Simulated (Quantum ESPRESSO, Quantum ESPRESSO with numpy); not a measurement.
# LiCl: deformation potentials from strained cells, part 2 of 2

Wanted: volume and shear deformation potentials of LiCl, with elastic constants from the same runs.

Quantum ESPRESSO 7.5; DFT LDA, scalar-relativistic, plane waves, PseudoDojo norm-conserving pseudopotentials.

So far. Step 6 (Ground state of the strained cell: uniform, -1 %): The run ends at a pressure of -2.40 GPa. Step 8 (Ground state of the strained cell: along z, +1 %): The run ends at a pressure of -3.49 GPa.

The database entry behind the starting cell differs from later determinations by our own check (0.1 to 0.3 % short, probably kX units), so it need not match the best structure at ambient conditions.

## (9) Strained cell: along z, +1 %

Input file bands.in:

```
 &control
  verbosity = 'high'
    calculation='bands',
    prefix='x',
    outdir='./tmp',
    pseudo_dir='./pseudo',
 /
 &system
  nbnd = 11
    ibrav=0,
    nat=2,
    ntyp=2,
    ecutwfc=74.0,
    occupations='fixed',
 /
 &electrons
  diago_full_acc = .true.
  diago_thr_init = 1.0d-9
    conv_thr=1.0d-10,
    mixing_beta=0.7,
    electron_maxstep=100,
 /
ATOMIC_SPECIES
 Li      6.9400  Li.upf
 Cl     35.4500  Cl.upf
CELL_PARAMETERS angstrom
     0.000000000    2.564770000    2.590417700
     2.564770000    0.000000000    2.590417700
     2.564770000    2.564770000    0.000000000
ATOMIC_POSITIONS crystal
 Li     0.000000000   0.000000000   0.000000000
 Cl     0.500000000   0.500000000   0.500000000
K_POINTS crystal
 11
   0.000000000  0.000000000  0.000000000 1
   0.000000000  0.500000000  0.000000000 1
   0.500000000  0.000000000  0.000000000 1
   0.000000000  0.000000000  0.500000000 1
   0.500000000  0.500000000  0.500000000 1
   0.000000000 -0.076614393  0.076614393 1
  -0.076614393  0.000000000  0.076614393 1
  -0.076614393  0.076614393  0.000000000 1
  -0.076614393 -0.153228785 -0.076614393 1
  -0.076614393 -0.076614393 -0.153228785 1
  -0.153228785 -0.076614393 -0.076614393 1
```

On the command line:

```console
$ OMP_NUM_THREADS=1 mpirun -n 4 pw.x -nk 4 -in bands.in > bands.out
```

Output:

```text
[banner, memory and clock lines left out]
Program PWSCF v.7.5

     Atomic positions and unit cell read from directory:
     ./tmp/x.save/

     Message from routine setup:
     using ibrav=0 with symmetry is DISCOURAGED, use correct ibrav instead

     G-vector sticks info

     bravais-lattice index     =            0
     lattice parameter (alat)  =       6.8886  a.u.
     unit-cell volume          =     229.9817 (a.u.)^3
     number of atoms/cell      =            2
     number of atomic types    =            2
     number of electrons       =        10.00
[...]
13.9307  17.8546  17.8748

          k =-0.3553 0.3553 0.3518 (  2476 PWs)   bands (ev):

   -41.0760 -11.3687  -1.4822   1.1039   1.1291   7.7561  10.4773  10.5543
    13.9307  17.8546  17.8748

          k = 0.3553 0.3553-0.3518 (  2476 PWs)   bands (ev):

   -41.0760 -11.3687  -1.4822   1.1039   1.1291   7.7561  10.4773  10.5543
    13.9307  17.8546  17.8748

     [... levels at further points cut ...]
          k =-0.0000-0.1089-0.1078 (  2492 PWs)   bands (ev):

   -41.0787 -11.8634   0.8897   1.2099   1.3786   7.7982  12.1363  12.7837
    13.1642  13.1995  14.8100

     XML data file, pseudopotentials, collected wavefunctions
```

Wall time 2.8 s (4 MPI ranks of Intel Xeon Platinum 8259CL at 2.50GHz (Skylake/Cascade Lake), shared host); peak memory 0.38 GiB.

From the highest filled level of the list; bands 1 to 5 are filled. Levels at the listed points:

```tsv
k1	k2	k3	band 3 (eV)	band 4 (eV)	band 5 (eV)	band 6 (eV)	band 7 (eV)	band 8 (eV)
0	0	0	-0.0276	-0.0276	0	5.914	11.5	11.59
0	0.5	0	-2.872	-0.2855	-0.2603	6.367	9.088	9.165
0.5	0	0	-2.872	-0.2855	-0.2603	6.367	9.088	9.165
0	0	0.5	-2.872	-0.2855	-0.2603	6.367	9.088	9.165
0.5	0.5	0.5	-2.872	-0.2855	-0.2603	6.367	9.088	9.165
0	-0.0766	0.0766	-0.4996	-0.1794	-0.0107	6.409	10.75	11.39
-0.0766	0	0.0766	-0.4996	-0.1794	-0.0107	6.409	10.75	11.39
-0.0766	0.0766	0	-0.5199	-0.1501	-0.0198	6.41	10.73	11.36
-0.0766	-0.1532	-0.0766	-0.4996	-0.1794	-0.0107	6.409	10.75	11.39
-0.0766	-0.0766	-0.1532	-0.5199	-0.1501	-0.0198	6.41	10.73	11.36
-0.1532	-0.0766	-0.0766	-0.4996	-0.1794	-0.0107	6.409	10.75	11.39
```

## (10) Ground state of the strained cell: along z, -1 %

The same strain reversed: the difference of the two runs gives the linear term.

The cell differs from the one that the last finished run ended in (a 3.645 → 3.609 Å, b 3.645 → 3.609 Å, α 60.2 → 59.8°, β 60.2 → 59.8°, γ 59.7 → 60.3°).

Input file scf.in:

```
 &control
    calculation='scf',
    prefix='x',
    outdir='./tmp',
    pseudo_dir='./pseudo',
    tprnfor=.true.,
    tstress=.true.,
 /
 &system
    ibrav=0,
    nat=2,
    ntyp=2,
    ecutwfc=74.0,
    occupations='fixed',
    nbnd=7,
 /
 &electrons
    conv_thr=1.0d-10,
    mixing_beta=0.7,
    electron_maxstep=100,
 /
ATOMIC_SPECIES
 Li      6.9400  Li.upf
 Cl     35.4500  Cl.upf
CELL_PARAMETERS angstrom
     0.000000000    2.564770000    2.539122300
     2.564770000    0.000000000    2.539122300
     2.564770000    2.564770000    0.000000000
ATOMIC_POSITIONS crystal
 Li     0.000000000   0.000000000   0.000000000
 Cl     0.500000000   0.500000000   0.500000000
K_POINTS automatic
 6 6 6 0 0 0
```

On the command line:

```console
$ OMP_NUM_THREADS=1 mpirun -n 4 pw.x -nk 4 -in scf.in > scf.out
```

Output:

```text
[banner, memory and clock lines left out]
Program PWSCF v.7.5

     Message from routine setup:
     using ibrav=0 with symmetry is DISCOURAGED, use correct ibrav instead

     G-vector sticks info

     bravais-lattice index     =            0
     lattice parameter (alat)  =       6.8201  a.u.
     unit-cell volume          =     225.4276 (a.u.)^3
     number of atoms/cell      =            2
     number of atomic types    =            2
     number of electrons       =        10.00
[...]
atom    2 type  2   force =    -0.00000000    0.00000000   -0.00000000

     Total force =     0.000000     Total SCF correction =     0.000000

     Computing stress (Cartesian axis) and pressure

          total   stress  (Ry/bohr**3)                   (kbar)     P=      -29.72
  -0.00020897  -0.00000000   0.00000000          -30.74       -0.00        0.00
  -0.00000000  -0.00020897  -0.00000000           -0.00      -30.74       -0.00
   0.00000000  -0.00000000  -0.00018821            0.00       -0.00      -27.69

     XML data file, charge density, pseudopotentials, collected wavefunctions
[key lines of the parts left out:]
!    total energy              =     -47.30714980 Ry
convergence has been achieved in   6 iterations
```

Elapsed: 3.6 s, on 4 MPI ranks; peak memory 0.38 GiB.

The run ends at a pressure of -2.97 GPa.

## (11) Strained cell: along z, -1 %

Changes to bands.in since step 9:

```diff
@@ -26,4 +26,4 @@
 CELL_PARAMETERS angstrom
-     0.000000000    2.564770000    2.590417700
-     2.564770000    0.000000000    2.590417700
+     0.000000000    2.564770000    2.539122300
+     2.564770000    0.000000000    2.539122300
      2.564770000    2.564770000    0.000000000
```

On the command line:

```console
$ OMP_NUM_THREADS=1 mpirun -n 4 pw.x -nk 4 -in bands.in > bands.out
```

Output:

```text
[banner, memory and clock lines left out]
Program PWSCF v.7.5

     Atomic positions and unit cell read from directory:
     ./tmp/x.save/

     Message from routine setup:
     using ibrav=0 with symmetry is DISCOURAGED, use correct ibrav instead

     G-vector sticks info

     bravais-lattice index     =            0
     lattice parameter (alat)  =       6.8201  a.u.
     unit-cell volume          =     225.4276 (a.u.)^3
     number of atoms/cell      =            2
     number of atomic types    =            2
     number of electrons       =        10.00
[...]
14.3080  18.0994  18.1864

          k =-0.3518 0.3518 0.3553 (  2426 PWs)   bands (ev):

   -40.8719 -11.2400  -1.3910   1.2672   1.2932   7.9492  10.6543  10.7358
    14.3080  18.0994  18.1864

          k = 0.3518 0.3518-0.3553 (  2426 PWs)   bands (ev):

   -40.8719 -11.2400  -1.3910   1.2672   1.2932   7.9492  10.6543  10.7358
    14.3080  18.0994  18.1864

     [... levels at further points cut ...]
          k =-0.0000-0.1078-0.1089 (  2426 PWs)   bands (ev):

   -40.8748 -11.7579   1.0357   1.3966   1.5450   8.0878  12.3131  12.9696
    13.3842  13.4649  15.0107

     XML data file, pseudopotentials, collected wavefunctions
```

Run time: 2.8 s. Hardware: 4 MPI ranks; peak memory 0.38 GiB.

From the highest filled level of the list; bands 1 to 5 are filled. Levels at the listed points:

```tsv
k1	k2	k3	band 3 (eV)	band 4 (eV)	band 5 (eV)	band 6 (eV)	band 7 (eV)	band 8 (eV)
0	0	0	-0.0314	-0.0013	-0.0013	6.036	11.55	11.55
0	0.5	0	-2.946	-0.2874	-0.2614	6.395	9.1	9.181
0.5	0	0	-2.946	-0.2874	-0.2614	6.395	9.1	9.181
0	0	0.5	-2.946	-0.2874	-0.2614	6.395	9.1	9.181
0.5	0.5	0.5	-2.946	-0.2874	-0.2614	6.395	9.1	9.181
0	-0.0766	0.0766	-0.5188	-0.1579	-0.0096	6.533	10.76	11.41
-0.0766	0	0.0766	-0.5188	-0.1579	-0.0096	6.533	10.76	11.41
-0.0766	0.0766	0	-0.4969	-0.1895	0	6.533	10.78	11.46
-0.0766	-0.1532	-0.0766	-0.5188	-0.1579	-0.0096	6.533	10.76	11.41
-0.0766	-0.0766	-0.1532	-0.4969	-0.1895	0	6.533	10.78	11.46
-0.1532	-0.0766	-0.0766	-0.5188	-0.1579	-0.0096	6.533	10.76	11.41
```

## (12) Ground state of the strained cell: shear along [111], +1 %

A shear along [111] gives the trigonal potential and C44.

The cell differs from the one that the last finished run ended in (a 3.609 → 3.664 Å, b 3.609 → 3.664 Å, c 3.627 → 3.664 Å, α 59.8 → 58.7°, β 59.8 → 58.7°, γ 60.3 → 58.7°).

Changes to scf.in since step 10:

```diff
@@ -25,5 +25,5 @@
 CELL_PARAMETERS angstrom
-     0.000000000    2.564770000    2.539122300
-     2.564770000    0.000000000    2.539122300
-     2.564770000    2.564770000    0.000000000
+     0.051295400    2.590417700    2.590417700
+     2.590417700    0.051295400    2.590417700
+     2.590417700    2.590417700    0.051295400
 ATOMIC_POSITIONS crystal
```

On the command line:

```console
$ OMP_NUM_THREADS=1 mpirun -n 4 pw.x -nk 4 -in scf.in > scf.out
```

Output:

```text
[banner, memory and clock lines left out]
Program PWSCF v.7.5

     Message from routine setup:
     using ibrav=0 with symmetry is DISCOURAGED, use correct ibrav instead

     G-vector sticks info

     bravais-lattice index     =            0
     lattice parameter (alat)  =       6.9235  a.u.
     unit-cell volume          =     227.6368 (a.u.)^3
     number of atoms/cell      =            2
     number of atomic types    =            2
     number of electrons       =        10.00
[...]
atom    2 type  2   force =     0.00000000   -0.00000000    0.00000000

     Total force =     0.000000     Total SCF correction =     0.000000

     Computing stress (Cartesian axis) and pressure

          total   stress  (Ry/bohr**3)                   (kbar)     P=      -32.30
  -0.00021955  -0.00003335  -0.00003335          -32.30       -4.91       -4.91
  -0.00003335  -0.00021955  -0.00003335           -4.91      -32.30       -4.91
  -0.00003335  -0.00003335  -0.00021955           -4.91       -4.91      -32.30

     XML data file, charge density, pseudopotentials, collected wavefunctions
[key lines of the parts left out:]
!    total energy              =     -47.30647611 Ry
convergence has been achieved in   6 iterations
```

Run time: 3.6 s. Hardware: 4 MPI ranks; peak memory 0.38 GiB; 14 s of CPU time.

The run ends at a pressure of -3.23 GPa.

## (13) Strained cell: shear along [111], +1 %

Changes to bands.in since step 11:

```diff
@@ -26,5 +26,5 @@
 CELL_PARAMETERS angstrom
-     0.000000000    2.564770000    2.539122300
-     2.564770000    0.000000000    2.539122300
-     2.564770000    2.564770000    0.000000000
+     0.051295400    2.590417700    2.590417700
+     2.590417700    0.051295400    2.590417700
+     2.590417700    2.590417700    0.051295400
 ATOMIC_POSITIONS crystal
```

On the command line:

```console
$ OMP_NUM_THREADS=1 mpirun -n 4 pw.x -nk 4 -in bands.in > bands.out
```

Output:

```text
[banner, memory and clock lines left out]
Program PWSCF v.7.5

     Atomic positions and unit cell read from directory:
     ./tmp/x.save/

     Message from routine setup:
     using ibrav=0 with symmetry is DISCOURAGED, use correct ibrav instead

     G-vector sticks info

     bravais-lattice index     =            0
     lattice parameter (alat)  =       6.9235  a.u.
     unit-cell volume          =     227.6368 (a.u.)^3
     number of atoms/cell      =            2
     number of atomic types    =            2
     number of electrons       =        10.00
[...]
14.1965  17.7518  17.9820

          k =-0.3643 0.3572 0.3572 (  2436 PWs)   bands (ev):

   -40.9739 -11.2827  -1.4253   1.1267   1.2184   7.8035  10.4255  10.6708
    14.1965  17.7518  17.9820

          k = 0.3572 0.3572-0.3643 (  2436 PWs)   bands (ev):

   -40.9739 -11.2827  -1.4253   1.1267   1.2184   7.8035  10.4255  10.6708
    14.1965  17.7518  17.9820

     [... levels at further points cut ...]
          k = 0.0022-0.1084-0.1084 (  2453 PWs)   bands (ev):

   -40.9768 -11.8112   0.9080   1.3197   1.5257   7.9459  12.1073  12.8994
    13.4078  13.4340  14.9047

     XML data file, pseudopotentials, collected wavefunctions
```

The job ended after 2.5 s (4 MPI ranks; peak memory 0.38 GiB).

From the highest filled level of the list; bands 1 to 5 are filled. Levels at the listed points:

```tsv
k1	k2	k3	band 3 (eV)	band 4 (eV)	band 5 (eV)	band 6 (eV)	band 7 (eV)	band 8 (eV)
0	0	0	-0.1898	-0.0011	-0.0011	5.918	11.21	11.68
0	0.5	0	-2.951	-0.3989	-0.3073	6.278	8.9	9.145
0.5	0	0	-2.951	-0.3989	-0.3073	6.278	8.9	9.145
0	0	0.5	-2.951	-0.3989	-0.3073	6.278	8.9	9.145
0.5	0.5	0.5	-2.989	-0.2284	-0.2284	6.475	9.29	9.29
0	-0.0766	0.0766	-0.5177	-0.2559	-0.0748	6.408	10.8	11.3
-0.0766	0	0.0766	-0.5177	-0.2559	-0.0748	6.408	10.8	11.3
-0.0766	0.0766	0	-0.5177	-0.2559	-0.0748	6.408	10.8	11.3
-0.0766	-0.1532	-0.0766	-0.6177	-0.206	0	6.42	10.58	11.37
-0.0766	-0.0766	-0.1532	-0.6177	-0.206	0	6.42	10.58	11.37
-0.1532	-0.0766	-0.0766	-0.6177	-0.206	0	6.42	10.58	11.37
```

## (14) Ground state of the strained cell: shear along [111], -1 %

The same strain reversed: the difference of the two runs gives the linear term.

The cell differs from the one that the last finished run ended in (a 3.664 → 3.591 Å, b 3.664 → 3.591 Å, c 3.664 → 3.591 Å, α 58.7 → 61.3°, β 58.7 → 61.3°, γ 58.7 → 61.3°).

Changes to scf.in since step 12:

```diff
@@ -25,5 +25,5 @@
 CELL_PARAMETERS angstrom
-     0.051295400    2.590417700    2.590417700
-     2.590417700    0.051295400    2.590417700
-     2.590417700    2.590417700    0.051295400
+    -0.051295400    2.539122300    2.539122300
+     2.539122300   -0.051295400    2.539122300
+     2.539122300    2.539122300   -0.051295400
 ATOMIC_POSITIONS crystal
```

On the command line:

```console
$ OMP_NUM_THREADS=1 mpirun -n 4 pw.x -nk 4 -in scf.in > scf.out
```

Output:

```text
[banner, memory and clock lines left out]
Program PWSCF v.7.5

     Message from routine setup:
     using ibrav=0 with symmetry is DISCOURAGED, use correct ibrav instead

     G-vector sticks info

     bravais-lattice index     =            0
     lattice parameter (alat)  =       6.7864  a.u.
     unit-cell volume          =     227.6359 (a.u.)^3
     number of atoms/cell      =            2
     number of atomic types    =            2
     number of electrons       =        10.00
[...]
atom    2 type  2   force =     0.00000000    0.00000000    0.00000000

     Total force =     0.000000     Total SCF correction =     0.000000

     Computing stress (Cartesian axis) and pressure

          total   stress  (Ry/bohr**3)                   (kbar)     P=      -32.29
  -0.00021951   0.00003137   0.00003137          -32.29        4.61        4.61
   0.00003137  -0.00021951   0.00003137            4.61      -32.29        4.61
   0.00003137   0.00003137  -0.00021951            4.61        4.61      -32.29

     XML data file, charge density, pseudopotentials, collected wavefunctions
[key lines of the parts left out:]
!    total energy              =     -47.30648238 Ry
convergence has been achieved in   8 iterations
```

Run time: 4.2 s. Hardware: 4 MPI ranks; peak memory 0.38 GiB.

The run ends at a pressure of -3.23 GPa.

## (15) Strained cell: shear along [111], -1 %

Changes to bands.in since step 13:

```diff
@@ -26,5 +26,5 @@
 CELL_PARAMETERS angstrom
-     0.051295400    2.590417700    2.590417700
-     2.590417700    0.051295400    2.590417700
-     2.590417700    2.590417700    0.051295400
+    -0.051295400    2.539122300    2.539122300
+     2.539122300   -0.051295400    2.539122300
+     2.539122300    2.539122300   -0.051295400
 ATOMIC_POSITIONS crystal
```

On the command line:

```console
$ OMP_NUM_THREADS=1 mpirun -n 4 pw.x -nk 4 -in bands.in > bands.out
```

Output:

```text
[banner, memory and clock lines left out]
Program PWSCF v.7.5

     Atomic positions and unit cell read from directory:
     ./tmp/x.save/

     Message from routine setup:
     using ibrav=0 with symmetry is DISCOURAGED, use correct ibrav instead

     G-vector sticks info

     bravais-lattice index     =            0
     lattice parameter (alat)  =       6.7864  a.u.
     unit-cell volume          =     227.6359 (a.u.)^3
     number of atoms/cell      =            2
     number of atomic types    =            2
     number of electrons       =        10.00
[...]
14.0337  17.7465  18.0971

          k =-0.3431 0.3501 0.3501 (  2452 PWs)   bands (ev):

   -40.9740 -11.3178  -1.4453   1.1915   1.2793   7.8987  10.5535  10.8179
    14.0337  17.7465  18.0971

          k = 0.3501 0.3501-0.3431 (  2452 PWs)   bands (ev):

   -40.9740 -11.3178  -1.4453   1.1915   1.2793   7.8987  10.5535  10.8179
    14.0337  17.7465  18.0971

     [... levels at further points cut ...]
          k =-0.0022-0.1084-0.1084 (  2460 PWs)   bands (ev):

   -40.9767 -11.8048   0.9844   1.3335   1.4108   7.9370  12.2873  12.9649
    13.1210  13.2612  14.9033

     XML data file, pseudopotentials, collected wavefunctions
```

Run time: 2.4 s. Hardware: 4 MPI ranks; peak memory 0.38 GiB; 8.9 s of CPU time.

From the highest filled level of the list; bands 1 to 5 are filled. Levels at the listed points:

```tsv
k1	k2	k3	band 3 (eV)	band 4 (eV)	band 5 (eV)	band 6 (eV)	band 7 (eV)	band 8 (eV)
0	0	0	-0.1765	-0.1765	0	5.865	11.3	11.3
0	0.5	0	-3.025	-0.3878	-0.3	6.319	8.974	9.239
0.5	0	0	-3.025	-0.3878	-0.3	6.319	8.974	9.239
0	0	0.5	-3.025	-0.3878	-0.3	6.319	8.974	9.239
0.5	0.5	0.5	-2.983	-0.4707	-0.4707	6.138	8.824	8.824
0	-0.0766	0.0766	-0.6493	-0.2998	-0.0361	6.365	10.55	11.23
-0.0766	0	0.0766	-0.6493	-0.2998	-0.0361	6.365	10.55	11.23
-0.0766	0.0766	0	-0.6493	-0.2998	-0.0361	6.365	10.55	11.23
-0.0766	-0.1532	-0.0766	-0.5948	-0.2458	-0.1685	6.358	10.71	11.39
-0.0766	-0.0766	-0.1532	-0.5948	-0.2458	-0.1685	6.358	10.71	11.39
-0.1532	-0.0766	-0.0766	-0.5948	-0.2458	-0.1685	6.358	10.71	11.39
```

## (16) Deformation potentials

Levels of different cells share no zero. Differences between bands need none; single edges are taken against the potential at the nuclei and a deep semicore band.

This step: DFT LDA, scalar-relativistic, plane waves, PseudoDojo norm-conserving pseudopotentials (Quantum ESPRESSO with numpy post-processing).

This step gave:

```
bulk modulus                            : 26 GPa
conduction volume potential             : -4.15 eV, from the deepest semicore band
valence volume potential                : 1.579 eV, from the deepest semicore band
C11                                     : 44.4 GPa
C12                                     : 16.8 GPa
C44                                     : 23.8 GPa
Ξu of the L valleys                     : 7.109 eV, Herring-Vogt Xi_u of that conduction valley
effective acoustic potentials           : 4.15 eV, electrons, as the scattering model takes them: the volume part, with a shear part where a uniaxial potential or b and d were obtained; below cubic symmetry the r.m.s. over the strain directions that were run, each counted once
volume deformation potential of the gap : -5.729 eV, dE_gap/dlnV
pressure coefficient of the gap         : 220.3 meV/GPa
```

Central differences at +-0.01; hydro per unit volume strain; trig: xy = yz = xz; mean over a degenerate set; potential at the nuclei: smooth potential under a Gaussian of 0.2 Å, mean over atoms; neither reference gives absolute potentials. Deformation, by row:

```tsv
strain	band	point	kx (Å⁻¹)	ky (Å⁻¹)	kz (Å⁻¹)	dE/d(strain), from the electrostatic potential at the nuclei (eV)	the same from the deepest semicore band (eV)	lowest branch less the mean (eV)	highest branch less the mean (eV)
hydro	conduction	Γ	0	0	0	-5.342	-4.15	-	-
hydro	conduction	L	-0.612	0.612	-0.612	-0.643	0.549	-	-
hydro	valence	Γ-K 0.20	0	0.188	-0.188	0.387	1.579	-	-
zz	conduction	Γ	0	0	0	-5.339	-4.144	-	-
zz	conduction	L	-0.612	0.612	-0.612	-0.642	0.554	-	-
zz	valence	Γ-K 0.20	0	0.188	-0.188	0.695	1.89	-	-
zz	valence	Γ-K 0.20	0.188	-0.188	0	-0.237	0.958	-	-
trig	conduction	Γ	0	0	0	-0.039	-0.042	-	-
trig	conduction	L	-0.612	0.612	-0.612	-4.754	-4.757	-	-
trig	conduction	L	-0.612	-0.612	-0.612	14.2	14.2	-	-
trig	valence	Γ-K 0.20	0	0.188	-0.188	-4.612	-4.615	-	-
trig	valence	Γ-K 0.20	-0.188	0	-0.188	5.746	5.743	-	-
```

One per cent more volume, by uniform scaling, moves the gap of 5.98 eV by -57 meV.

## (17) Outcome

```json
{
 "bulk modulus": "26 GPa",
 "conduction volume potential": "-4.15 eV, from the deepest semicore band",
 "valence volume potential": "1.579 eV, from the deepest semicore band",
 "C11": "44.4 GPa",
 "C12": "16.8 GPa",
 "C44": "23.8 GPa",
 "Ξu of the L valleys": "7.109 eV, Herring-Vogt Xi_u of that conduction valley",
 "effective acoustic potentials": "4.15 eV, electrons, as the scattering model takes them: the volume part, with a shear part where a uniaxial potential or b and d were obtained; below cubic symmetry the r.m.s. over the strain directions that were run, each counted once",
 "volume deformation potential of the gap": "-5.729 eV, dE_gap/dlnV",
 "pressure coefficient of the gap": "220.3 meV/GPa"
}
```

What this shows: The gap changes by -5.73 eV per unit of uniform volume strain, and by 220 meV per GPa of hydrostatic pressure. Uniform shrinking of the cell opens the gap. Strain of the matching symmetry splits the higher L valleys, which are nearly empty at low doping. Differences between bands need no reference. Shifts of a single edge depend on the reference, and neither one used here is absolute. A valley off the symmetry points is so flat that its masses mean little at room temperature.

[Launcher and loader lines and one remark on files are left out of these logs.]

[Logs are printed without paths, hosts, clocks, repeated set-up lines and the standing remarks that a program may print on its own settings, such as how far it seeks lower states.]

[Hosts, paths, dates, database ids (printed as entryN), source tags and the programs' standing remarks are cut or masked in the printed files.]
